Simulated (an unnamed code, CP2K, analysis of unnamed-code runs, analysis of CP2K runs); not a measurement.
# N3VH centre in diamond: local vibrational mode, PBE (CP2K), part 2 of 2

Aim: the local vibrational mode of the N3VH centre in diamond, to be set beside the measurement. Set-up: PBE, SR-DZVP, 64-site cell, measured lattice, k: the zone centre alone, start relaxed with the unnamed code. The model is a cell of 64 host atoms with 1 site emptied, N put on another atom's site, N put on another atom's site, N put on another atom's site and H put in between. The frequencies come from force constants among the defect atom and its neighbours, with the masses of the isotopes named. The measured lattice removes the functional's error in the volume.

CP2K 2026.2; PBE, SR-DZVP, 64-site cell, measured lattice, k: the zone centre alone, start relaxed with the unnamed code.

So far. Step 2 (Relaxation, charge 0): Neighbours of the added atoms: H64: C48 1.07, N4 1.95, N26 1.95 Å.

### Step 3. Atom N4 moved by 0.015 A along x

Force constants come from the forces after small displacements; symmetry gives the rest. One such run is shown.

This step: CP2K Gaussian and plane waves DFT, PBE, SR-DZVP basis, GTH potentials; single point of a defect supercell.

Contents of defect.inp:

```
&GLOBAL
  PROJECT defect
  RUN_TYPE ENERGY_FORCE
  PRINT_LEVEL LOW
&END GLOBAL
&FORCE_EVAL
  METHOD QS
  &DFT
    BASIS_SET_FILE_NAME BASIS_MOLOPT
    POTENTIAL_FILE_NAME GTH_POTENTIALS
    &MGRID
      CUTOFF 480
      REL_CUTOFF 60
      NGRIDS 5
    &END MGRID
    &QS
      METHOD GPW
      EPS_DEFAULT 1.0E-11
    &END QS
    &SCF
      SCF_GUESS ATOMIC
      EPS_SCF 1.0E-7
      MAX_SCF 40
      &OT ON
        MINIMIZER DIIS
        PRECONDITIONER FULL_ALL
        ENERGY_GAP 0.001
      &END OT
      &OUTER_SCF ON
        EPS_SCF 1.0E-7
        MAX_SCF 8
      &END OUTER_SCF
    &END SCF
    &XC
      &XC_FUNCTIONAL PBE
      &END XC_FUNCTIONAL
    &END XC
    &PRINT
      &MULLIKEN ON
        &EACH
          QS_SCF 0
          GEO_OPT 0
          CELL_OPT 0
          MD 0
        &END EACH
        ADD_LAST NUMERIC
      &END MULLIKEN
      &MO_CUBES ON
        NHOMO 8
        NLUMO 5
        WRITE_CUBE F
        &EACH
          QS_SCF 0
          GEO_OPT 0
          CELL_OPT 0
          MD 0
        &END EACH
        ADD_LAST NUMERIC
      &END MO_CUBES
    &END PRINT
  &END DFT
  &SUBSYS
    &CELL
      A 7.1334800000 0.0000000000 0.0000000000
      B 0.0000000000 7.1334800000 0.0000000000
      C 0.0000000000 0.0000000000 7.1334800000
      PERIODIC XYZ
    &END CELL
    &COORD
      C   -0.0116870000 -0.0092960000 1.7851050000
      C   -0.0117040000 1.7836110000 -0.0099470000
[... 1 atom line left out ...]
      N   1.7156390000 1.7029350000 1.7005610000
      C   0.8966130000 0.8989860000 2.6359530000
[... 1 atom line left out ...]
      C   2.6357770000 0.8951640000 0.8939860000
[... 5 atom lines left out ...]
      C   0.8966130000 2.7140430000 4.4510110000
      C   2.7116560000 0.8990010000 4.4509970000
[... 11 atom lines left out ...]
      N   1.7006350000 3.6494440000 3.6470700000
[... 3 atom lines left out ...]
      C   2.6357880000 4.4560080000 4.4548340000
[... 5 atom lines left out ...]
      C   4.4536240000 0.8951770000 2.7118380000
[... 4 atom lines left out ...]
      N   3.6471420000 1.7029360000 3.6470670000
[... 3 atom lines left out ...]
      C   4.4536240000 2.6381660000 4.4548180000
[... 2 atom lines left out ...]
      C   3.6174810000 3.6198860000 1.7301110000
[... 15 atom lines left out ...]
      H   2.9994350000 3.0018730000 2.3481320000
    &END COORD
    &KIND C
      BASIS_SET DZVP-MOLOPT-SR-GTH-q4
      POTENTIAL GTH-PBE-q4
    &END KIND
    &KIND N
      BASIS_SET DZVP-MOLOPT-SR-GTH-q5
      POTENTIAL GTH-PBE-q5
    &END KIND
    &KIND H
      BASIS_SET DZVP-MOLOPT-SR-GTH-q1
      POTENTIAL GTH-PBE-q1
    &END KIND
    &PRINT
      &ATOMIC_COORDINATES ON
      &END ATOMIC_COORDINATES
      &CELL ON
      &END CELL
    &END PRINT
  &END SUBSYS
  &PRINT
    &FORCES ON
    &END FORCES
  &END PRINT
&END FORCE_EVAL
```

Launch:

```
OMP_NUM_THREADS=1 cp2k.psmp -i defect.inp -o defect.out
```

Numbers of over 12 decimals in the logs are rounded to 6 here.

What it wrote:

```text
[banner, memory and clock lines left out]
kiml1cd/fd0xp

 CP2K| version string:                                       CP2K version 2026.2
 CP2K| Input file name                                                defect.inp

 GLOBAL| Force Environment number                                              1
 GLOBAL| Basis set file name                                        BASIS_MOLOPT
 GLOBAL| Potential file name                                      GTH_POTENTIALS
 GLOBAL| MM Potential file name                                     MM_POTENTIAL
 GLOBAL| Coordinate file name                                      __STD_INPUT__
 GLOBAL| Method name                                                        CP2K
 GLOBAL| Project name                                                     defect
 GLOBAL| Run type                                                   ENERGY_FORCE
 GLOBAL| FFT library                                                       FFTW3
 GLOBAL| DGEMM library                                                      BLAS
 GLOBAL| Direct generalized diagonalization requested                          F
 GLOBAL| Global print level                                                  LOW
 GLOBAL| Total number of message passing processes                             1
 GLOBAL| Number of threads for this process                                    1
 GLOBAL| CPU model name                                                  UNKNOWN

 CELL| Volume [angstrom^3]:                                           362.998093
 CELL| Vector a [angstrom]:       7.133     0.000     0.000   |a| =     7.133480
 CELL| Vector b [angstrom]:       0.000     7.133     0.000   |b| =     7.133480
 CELL| Vector c [angstrom]:       0.000     0.000     7.133   |c| =     7.133480
 CELL| Angle (b,c), alpha [degree]:                                    90.000000
 CELL| Angle (a,c), beta  [degree]:                                    90.000000
 CELL| Angle (a,b), gamma [degree]:                                    90.000000
 CELL| Numerically orthorhombic:                                             YES
 CELL| Periodicity                                                           XYZ

 CELL_REF| Volume [angstrom^3]:                                       362.998093
 CELL_REF| Vector a [angstrom     7.133     0.000     0.000   |a| =     7.133480
 CELL_REF| Vector b [angstrom     0.000     7.133     0.000   |b| =     7.133480
 CELL_REF| Vector c [angstrom     0.000     0.000     7.133   |c| =     7.133480
 CELL_REF| Angle (b,c), alpha [degree]:                                90.000000
 CELL_REF| Angle (a,c), beta  [degree]:                                90.000000
 CELL_REF| Angle (a,b), gamma [degree]:                                90.000000
 CELL_REF| Numerically orthorhombic:                                         YES
 CELL_REF| Periodicity                                                       XYZ

 GENERATE|  Preliminary Number of Bonds generated:                             0
 GENERATE|  Achieved consistency in connectivity generation.

 *******************************************************************************
 *******************************************************************************
 **            Copyright (C) by CP2K developers group (2000-2026)             **
 *******************************************************************************

 TOTAL NUMBERS AND MAXIMUM NUMBERS

  Total number of            - Atomic kinds:                                   3
                             - Atoms:                                         64
                             - Shell sets:                                    64
                             - Shells:                                       318
                             - Primitive Cartesian functions:                320
                             - Cartesian basis functions:                    887
                             - Spherical basis functions:                    824

  Maximum angular momentum of- Orbital basis functions:                        2
                             - Local part of the GTH pseudopotential:          2
                             - Non-local part of the GTH pseudopotential:      0

 MODULE QUICKSTEP: ATOMIC COORDINATES IN ANGSTROM

   Atom Kind Element         X             Y             Z       Z(eff)     Mass
      1    1 C     6     -0.011687     -0.009296      1.785105   4.0000  12.0107
      2    1 C     6     -0.011704      1.783611     -0.009947   4.0000  12.0107
      3    1 C     6      1.781231     -0.009331     -0.009958   4.0000  12.0107
      4    2 N     7      1.715639      1.702935      1.700561   5.0000  14.0067
      5    1 C     6      0.896613      0.898986      2.635953   4.0000  12.0107
      6    1 C     6      0.892807      2.638152      0.894000   4.0000  12.0107
      7    1 C     6      2.635777      0.895164      0.893986   4.0000  12.0107
      8    1 C     6      0.001565      0.003944      5.346050   4.0000  12.0107
      9    1 C     6      0.019081      1.801618      3.548378   4.0000  12.0107
     10    1 C     6      1.799228      0.021458      3.548377   4.0000  12.0107
[...]
60    1 C     6      4.451922      4.454308      6.232932   4.0000  12.0107
[...]
in the iterative subspace
                                         using   7 DIIS vectors
                                         safer DIIS on
  Preconditioner : FULL_ALL            : diagonalization, state selective
  Precond_solver : DEFAULT
  stepsize       :    0.15000000                  energy_gap     :    0.00100000
  eps_taylor     :   0.10000E-15                  max_taylor     :             4
  ----------------------------------- OT ---------------------------------------

  Step     Update method      Convergence         Total energy    Change
[...]
3 OT DIIS     0.15E+00     0.00004291      -371.6248251789 -2.18E-05
     4 OT DIIS     0.15E+00     0.00000284      -371.6248318251 -6.65E-06
     5 OT DIIS     0.15E+00     0.00000090      -371.6248318578 -3.27E-08
     6 OT DIIS     0.15E+00     0.00000036      -371.6248318608 -3.03E-09
     7 OT DIIS     0.15E+00     0.00000010      -371.6248318613 -4.68E-10

  *** SCF run converged in     7 steps ***

  Electronic density on regular grids:       -256.0000000000        0.0000000000
  Core density on regular grids:              255.9999999977       -0.0000000023
  Total charge density on r-space grids:       -0.0000000022
  Total charge density g-space grids:          -0.0000000022

  Overlap energy of the core charge distribution:               1.22583e-06
  Self energy of the core charge distribution:               -876.062806
  Core Hamiltonian energy:                                    276.477789
  Hartree energy:                                             342.859214
  Exchange-correlation energy:                               -114.899031

  Total energy:                                              -371.624832

  outer SCF iter =    2 RMS gradient =   0.98E-07 energy =       -371.6248318613
  outer SCF loop converged in   2 iterations or   47 steps

 !-----------------------------------------------------------------------------!
                     Mulliken Population Analysis

 #  Atom  Element  Kind  Atomic population                           Net charge
       1     C        1          4.006079                             -0.006079
       2     C        1          4.005317                             -0.005317
       3     C        1          4.005605                             -0.005605
       4     N        2          4.998793                              0.001207
       5     C        1          3.988180                              0.011820
       6     C        1          3.986090                              0.013910
       7     C        1          3.988826                              0.011174
       8     C        1          3.999083                              0.000917
       9     C        1          4.015078                             -0.015078
      10     C        1          4.015023                             -0.015023
[...]
60     C        1          3.992711                              0.007289
      61     C        1          3.997793                              0.002207
      62     C        1          3.997791                              0.002209
      63     C        1          3.995191                              0.004809
      64     H        3          0.905024                              0.094976
 # Total charge                            256.000000                 -0.000000

 !-----------------------------------------------------------------------------!

  Eigenvalues of the occupied subspace spin            1
      -0.38974194     -0.33128625     -0.33080540     -0.31381720
      -0.29952207     -0.29950945     -0.29075966     -0.25586344
      -0.25566259     -0.23363573     -0.22040952     -0.22035885
      -0.21944159     -0.21860985     -0.21853206     -0.21538007
      -0.21322119     -0.21316566     -0.20086818     -0.17810287
      -0.17770985     -0.17751643     -0.16427628     -0.08635233
      -0.08598468     -0.08514414     -0.08305983     -0.08279735
      -0.08154561     -0.06722620     -0.06684332     -0.06046743
      -0.05314888     -0.04774456     -0.04773379     -0.04294247
      -0.03861193     -0.03839628     -0.03539220     -0.03423312
[...]
0.29726395      0.29730544      0.30112943      0.30115086
       0.30128544      0.30209330      0.30212298      0.30415008
       0.30498528      0.30504350      0.36117396      0.36850904
       0.36861640      0.41118946      0.42303691      0.42354262
 Fermi Energy [eV] :   11.525181

  Using OT eigensolver for additional unoccupied orbitals spin            1
  Lowest Eigenvalues of the unoccupied subspace spin            1
 OT| Eigensolver reached convergence in 249 iterations
       0.56525604      0.57051708      0.57093531      0.58051278
       0.58066583

 HOMO - LUMO gap [eV] :    3.856218

 ENERGY| Total FORCE_EVAL ( QS ) energy [hartree]           -371.624832

 FORCES| Atomic forces [hartree/bohr]
 FORCES|   Atom     x               y               z               |f|
 FORCES|      1  6.33598122E-04  7.93560898E-04 -4.54850582E-04   1.11268798E-03
 FORCES|      2  6.15797222E-04 -4.83414014E-04  7.81472440E-04   1.10616206E-03
 FORCES|      3 -1.89220166E-04 -9.51566762E-05 -9.97625416E-05   2.34118835E-04
 FORCES|      4 -1.17939554E-02  1.96678458E-03  2.23105646E-03   1.21631920E-02
 FORCES|      5  3.12297073E-03  2.60421252E-04 -6.50036931E-04   3.20051768E-03
 FORCES|      6  3.10306118E-03 -5.54166214E-04  1.94698869E-04   3.15816347E-03
 FORCES|      7  2.67306908E-03 -1.45783709E-03 -1.48091448E-03   3.38580787E-03
 FORCES|      8 -8.08215394E-05 -8.32612771E-05  7.69341479E-05   1.39224368E-04
 FORCES|      9  4.23745176E-04  3.51088093E-04 -4.95553775E-04   7.40537891E-04
 FORCES|     10 -4.12818884E-04 -2.21894841E-04  1.80085269E-04   5.02083116E-04
[...]
FORCES|     60  9.75059882E-06  2.70671189E-05 -7.29107275E-05   7.83816132E-05
 FORCES|     61 -2.75395833E-05 -3.00013514E-05 -2.36400285E-06   4.07933603E-05
 FORCES|     62 -2.63185170E-05 -3.62674375E-05 -2.82684534E-05   5.29820424E-05
 FORCES|     63 -2.05420180E-05 -1.82974991E-06  3.21522607E-05   3.81980413E-05
 FORCES|     64  1.29939280E-04  1.15756784E-04 -2.30833550E-05   1.75546833E-04
 FORCES| Sum     9.50439199E-05  2.83961125E-04 -2.52046381E-04
 FORCES| Total atomic force                                       3.91400876E-04
```

Read from the output:

```yaml
gap_at_gamma_of_supercell: 3.856 eV
```

### Step 4. Local vibrational modes

Analysis of the runs above: force constants by central differences of CP2K Gaussian and plane waves DFT, PBE, SR-DZVP basis, GTH potentials forces among the atoms nearest to a defect, the others at rest.

The modes with the largest weight on the probed atoms (the light atom of a pair), for the masses of each isotope. Modes of the displaced atoms (local only where they lie over the host's phonons):

```csv
isotopes,mode (cm⁻¹),share of the defect atoms
H,3251,0.927
H,1364,0.844
H,1364,0.844
```

### Step 5. Results

```
distance from the defect atom to its nearest neighbour : 1.070 Å
C-H stretch, 1H                                        : 3251 cm⁻¹
C-H bend, 1H                                           : 1364 cm⁻¹
```

What this shows: C-H stretch, 1H: computed 3251 cm⁻¹, measured 3107 cm⁻¹; 144 cm⁻¹ (5 %) above the measurement. C-H bend, 1H: computed 1364 cm⁻¹, measured 1405 cm⁻¹; 41 cm⁻¹ (3 %) below the measurement. The computed value is harmonic, while the measured line is the anharmonic fundamental, which for X–H stretches usually lies a few per cent lower. Only the named neighbours move, so modes near the host's band are approximate. Limits: the zone centre alone is a coarse sampling for this cell; the periodic copies of the defect are only 7.1 Å apart.

[Logs are printed without paths, hosts, clocks, repeated set-up lines and the standing remarks that a program may print on its own settings, such as how far it seeks lower states.]

[Hosts, paths, dates, database ids (printed as entryN), source tags and the programs' standing remarks are cut or masked in the printed files.]

[For some hosts the program warned that the k-mesh of the response run may be too coarse for force constants and the static dielectric constant; such warnings are not shown here.]
